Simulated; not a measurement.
# Ba (bcc): relaxation for a chemical potential

Wanted: Ba (bcc) at rest, in the settings of the defect cells.

Calculated with an electronic-structure code; plane-wave PAW DFT, PBE; relaxation of a reference phase for chemical potentials; PAW set soft_1.

## Step 1: Set-up

The structure is cubic, space group Im-3m (No. 229). The conventional cell has a = 5.000 Å, b = 5.000 Å, c = 5.000 Å, α = 90.00°, β = 90.00°, γ = 90.00°. Nearest to Ba lie 8 Ba at 4.33 Å.

## Step 2: Reference phase

Cell and atoms are relaxed together, until forces and stress fall under their thresholds.

pbe/input.yaml

```yaml
crystal:
  lattice:
    - [-2.5, 2.5, 2.5]
    - [2.5, -2.5, 2.5]
    - [2.5, 2.5, -2.5]
  atoms:
    - { symbol: Ba, position: [0.0, 0.0, 0.0] }
basis:
  ecutwfc: 420
  xc_grid: 2
hamiltonian:
  xc: pbe
  pseudopotentials: { kind: paw, paw: { folder: soft_1 } }
kpoints:
  mp_grid: { grid: [11, 11, 11] }
scf:
  occupations: { method: fermi_dirac, width: 0.05 }
  max_iter: 150
output:
  forces: true
  stress: true
relax:
  f_tol: 0.01
  max_steps: 60
  cell: {}
checkpoint:
  write: "../pbe.run"
  compress: false
  write_wavefunctions: false
  write_every: 100000
```

Launch:

```console
dft run input.yaml --threads 2 --pin off --max-ram 7536MiB --backend cpu --events-out ev --progress --plain --runs-dir out
```

Numbers of over 12 decimals in the logs are rounded to 6 here.

What it wrote:

```text
[... repeated set-up lines and file paths are left out, and long positions are rounded to six places ...]
Engine: dft, aarch64-unknown-linux-gnu
Pseudopotentials: kind: paw
Pseudopotential: Ba, paw, valence charge 10, recommended cutoff 420 eV (normal), soft_1/Ba.paw
Functional definition: PBE
  parameter kappa = 0.804
  parameter beta = 0.066725
  exchange = pbe_x(kappa = kappa, mu = beta*pi^2/3)
  correlation = pbe_c(beta = beta)
Crystal: 1 atoms, lattice volume = 62.500 Å³
Basis set: ecut = 420 eV, 1205 PW (Γ), exchange–correlation on 60×60×60 points (8 copies of the dense FFT grid, shifted against one another)
Bands: 9, of which v1, the nominal top of the filled ones, is band 5 counted from 1 (4 counted from 0)
Symmetry: 48 space group operations
Space group: Im-3m (ITA 229), of the structure as read, at distance tolerance 4.0e-5 Å
k-points: 56 of 1331
Non-local potential: Ba, projectors of the file, l = 0: 3, l = 1: 2, l = 2: 2, l = 3: 2
PAW form: soft (Blöchl's): semilocal exchange-correlation on the pseudo side does not see the compensation charge
PAW one-centre angular grid: Ba, 194 points (default); XC on 64 Gauss nodes
Initial density: superposition of atomic densities (chi_scale 0.1, normalization cell)
Initial wavefunctions: pseudopotential atomic-orbital guess
Functional: x = pbe(κ = 0.804, μ = 0.219515), c = pbe(β = 0.066725)
SCF iter   1: F=—  HF=-5949.699420 eV  |F-HF|=—  |Δ(HF+E_count)|=         —  Δρ=4.89e-3  dr2=1.05e-2  ethr=3.10e-3  ⟨swp⟩=7.7  Hψ=4828  notcnv=0
preconditioner: auto → none  [insulator: Δε(μ)=0.115 eV  Ē_g=2.796 eV  σ=0.050 eV  W_gap=0.51  n_scr=12 (ndim 8)  ℏωp=6.6 eV  f_vac=0.000  D(μ)=0.97/eV (n_scr^D=0)  ε∞_Penn≈6.6]
SCF iter   2: F=—  HF=-5949.703828 eV  |F-HF|=—  |Δ(HF+E_count)|=   4.41e-3  Δρ=2.39e-3  dr2=2.66e-3  ethr=1.05e-4  ⟨swp⟩=2.0  Hψ=1120  notcnv=0
SCF iter   3: F=—  HF=-5949.706084 eV  |F-HF|=—  |Δ(HF+E_count)|=   2.26e-3  Δρ=1.95e-4  dr2=2.74e-5  ethr=2.66e-5  ⟨swp⟩=2.1  Hψ=700  notcnv=0
SCF iter   4: F=—  HF=-5949.706102 eV  |F-HF|=—  |Δ(HF+E_count)|=   1.73e-5  Δρ=3.69e-5  dr2=8.49e-7  ethr=2.74e-7  ⟨swp⟩=2.9  Hψ=799  notcnv=0
SCF iter   5: F=-5949.706102 eV  HF=-5949.706102 eV  |F-HF|=5.73e-9  |Δ(HF+E_count)|=   1.29e-7  Δρ=4.52e-6  dr2=1.00e-8  ethr=1.00e-9  ⟨swp⟩=4.4  Hψ=1606  notcnv=0
SCF 1 converged in 5 iterations: F = -5949.706102 eV  dr2 = 1.00e-8
  greatest PAW one-centre occupation: 0.960 electrons in one spin orbital (limit 2), on the Ba atom at site 0 (counted from 0), in its partial waves of l = 0
relax step   1: F+E_penalty+E_count = -5949.70610165 eV  Δ(F+E_penalty+E_count) = +0.000e0 eV  max|allowed force component| = 0.000e0 eV/Å  Δτ_max = 0.0000 Å  P = +0.112 GPa  Ω = 62.500 Å³  (5 SCF iters, dr2 threshold 1.00e-7 eV, accepted)
[... the SCF cycles and remarks between the steps are left out from here to the last step ...]
relax step   2: F+E_penalty+E_count = -5949.70621691 eV  Δ(F+E_penalty+E_count) = -1.153e-4 eV  max|allowed force component| = 0.000e0 eV/Å  Δτ_max = 0.0000 Å  P = +0.083 GPa  Ω = 62.699 Å³  energy of the carried Pulay correction = -5.759e-6 eV  (3 SCF iters, dr2 threshold 3.13e-8 eV, accepted)
relax step   3: F+E_penalty+E_count = -5949.70634864 eV  Δ(F+E_penalty+E_count) = -1.317e-4 eV  max|allowed force component| = 0.000e0 eV/Å  Δτ_max = 0.0000 Å  P = +0.001 GPa  Ω = 63.270 Å³  energy of the carried Pulay correction = -2.214e-5 eV  (4 SCF iters, dr2 threshold 1.71e-8 eV, accepted)
Initial wavefunctions: pseudopotential atomic-orbital guess (no wavefunctions were taken with the density)
iter 1 solved again at ethr=6.23e-8 eV; its pass at ethr=3.10e-3 eV (dr2=6.23e-6 eV) is discarded
SCF iter   1: F=—  HF=-5949.706371 eV  |F-HF|=—  |Δ(HF+E_count)|=         —  Δρ=4.96e-6  dr2=2.44e-9  ethr=6.23e-8  ⟨swp⟩=3.1  Hψ=6551  notcnv=0
SCF iter   2: F=—  HF=-5949.706370 eV  |F-HF|=—  |Δ(HF+E_count)|=   5.96e-7  Δρ=2.64e-6  dr2=9.28e-10  ethr=2.44e-11  ⟨swp⟩=2.5  Hψ=840  notcnv=0
SCF iter   3: F=—  HF=-5949.706370 eV  |F-HF|=—  |Δ(HF+E_count)|=   1.31e-8  Δρ=3.45e-7  dr2=4.97e-11  ethr=9.28e-12  ⟨swp⟩=2.0  Hψ=771  notcnv=0
SCF iter   4: F=-5949.706370 eV  HF=-5949.706370 eV  |F-HF|=5.46e-12  |Δ(HF+E_count)|=  1.65e-10  Δρ=6.46e-8  dr2=2.86e-12  ethr=1.00e-12  ⟨swp⟩=5.8  Hψ=1925  notcnv=0
SCF 4 converged in 4 iterations: F = -5949.706370 eV  dr2 = 2.86e-12
relax step   4: F+E_penalty+E_count = -5949.70637037 eV  Δ(F+E_penalty+E_count) = -2.174e-5 eV  max|allowed force component| = 0.000e0 eV/Å  Δτ_max = 0.0000 Å  P = +0.001 GPa  Ω = 63.270 Å³  stress off target by 6.78e-4 GPa  SCF on the basis re-selected at this cell (its energy is not comparable with the rows above)  (4 SCF iters)
basis re-selected at this cell: Δ(F+E_penalty+E_count) = -2.174e-5 eV, ΔP = -0.000 GPa vs the last step (what re-selecting the basis moved, of the pressure what is left beyond the Pulay correction that the steps carried, after the strain that the cell walked [...]
SCF converged after 4 iterations
Free energy (F): -5949.706370 eV
Harris-Foulkes:  -5949.706370 eV  (|F-HF|=5.46e-12)
Internal energy: -5949.697353 eV  (E = F + TS)
E sigma→0 (E₀):  -5949.701862 eV
Entropy (-TS):   -0.009017 eV (-9.017 meV/atom)
Fermi energy:    5.805070 eV
--- Per-component energies (eV) ---
  E_band       = -85.161906
  E_kinetic    = 156.948191
  E_local      = -404.978006  (includes V_loc(G=0)·N_el)
  E_nonlocal   = 93.229519
  E_hartree    = 118.534101
  E_xc         = -196.123162
  E_vxc        = -125.420354  (∫ρ·V_xc dr)
  E_paw        = -5195.405844  (= ΣΔE_a)
  E_vpaw       = -42.009453  (= ΣTr[D̂ρ^β])
  E_aug_tail   = -0.000002  (compensation charges beyond the density's cutoff)
  E_ewald      = -521.902150
  E_smearing   = -0.009017  (= −TS)
  E_closure    = 0.000000  (closes the sum)
  Σ components = -5949.706370   (vs F -5949.706370, Δ=0.00e0)
--- Forces (eV/Å), atoms counted from 1 ---
  atom   1  Ba    -0.00000000     0.00000000     0.00000000
  max |Σ_I F_I| component: 4.42e-32 eV/Å
--- Stress (GPa, compression-positive) ---
        0.000678       0.000000      -0.000000
       -0.000000       0.000678       0.000000
       -0.000000       0.000000       0.000678
  P = ⅓ Tr σ = 0.0007 GPa (0.007 kbar)
--- Relaxed structure (3 steps of the walk, 3 accepted, 1 SCFs on fresh bases) ---
  F+E_penalty+E_count = -5949.70637037 eV   max|allowed force component| = 0.000e0 eV/Å   (the final SCF, on the basis selected at the relaxed cell)
  cell:  # Å, volume = 63.2700 Å³
    - [-2.510225, 2.510225, 2.510225]
    - [2.510225, -2.510225, 2.510225]
    - [2.510225, 2.510225, -2.510225]
  atoms:
    - { symbol: Ba, position: [0.0, 0.0, 0.0] }
```

The job ended after 5.6 s (2 threads of Arm Neoverse V2, shared host; peak memory 0.33 GiB).

Relaxation path:

```csv
step,energy less that of the first step (eV),largest force component (eV/Å),pressure (GPa),volume (Å³)
1,0.0000,0.0000,0.11,62.50
2,-0.0001,0.0000,0.08,62.70
3,-0.0002,0.0000,0.00,63.27
4*,-0.0003,0.0000,0.00,63.27
```

Relaxation steps marked * repeat the geometry before them on a plane-wave basis chosen anew for their cell, so energy and pressure can jump there.

```csv
"conventional cell, symmetrised",before,after,change
a (Å),5.000,5.020,+0.4 %
b (Å),5.000,5.020,+0.4 %
c (Å),5.000,5.020,+0.4 %
volume (Å³/atom),62.50,63.27,+1.2 %
```

The relaxed structure:

```xyz
1
Lattice="-2.5102 2.5102 2.5102 2.5102 -2.5102 2.5102 2.5102 2.5102 -2.5102" Properties=species:S:1:pos:R:3 pbc="T T T"
Ba    0.0000    0.0000    0.0000
```

This step gave:

* energy per atom on the program's zero: -5949.7019 eV

The relaxation ends with a pressure of 0.00 GPa.

## Step 3: Outcome

```yaml
volume_per_atom_start_and_end: 62.50 and 63.27 Å³
cell_vectors_at_the_end_lengths: 4.348, 4.348, 4.348 Å
```

In words: The cell grew by 1.2 % in volume. The energy per atom is on the program's own zero and has a meaning only in differences between runs alike.

[Logs are printed without paths, hosts, clocks, repeated set-up lines and the standing remarks that a program may print on its own settings, such as how far it seeks lower states.]

[Elemental Th, Pa, Ac and Ra were run at their measured lattice, without relaxation.]

[Hosts, paths, dates, database ids (printed as entryN), source tags and the programs' standing remarks are cut or masked in the printed files.]
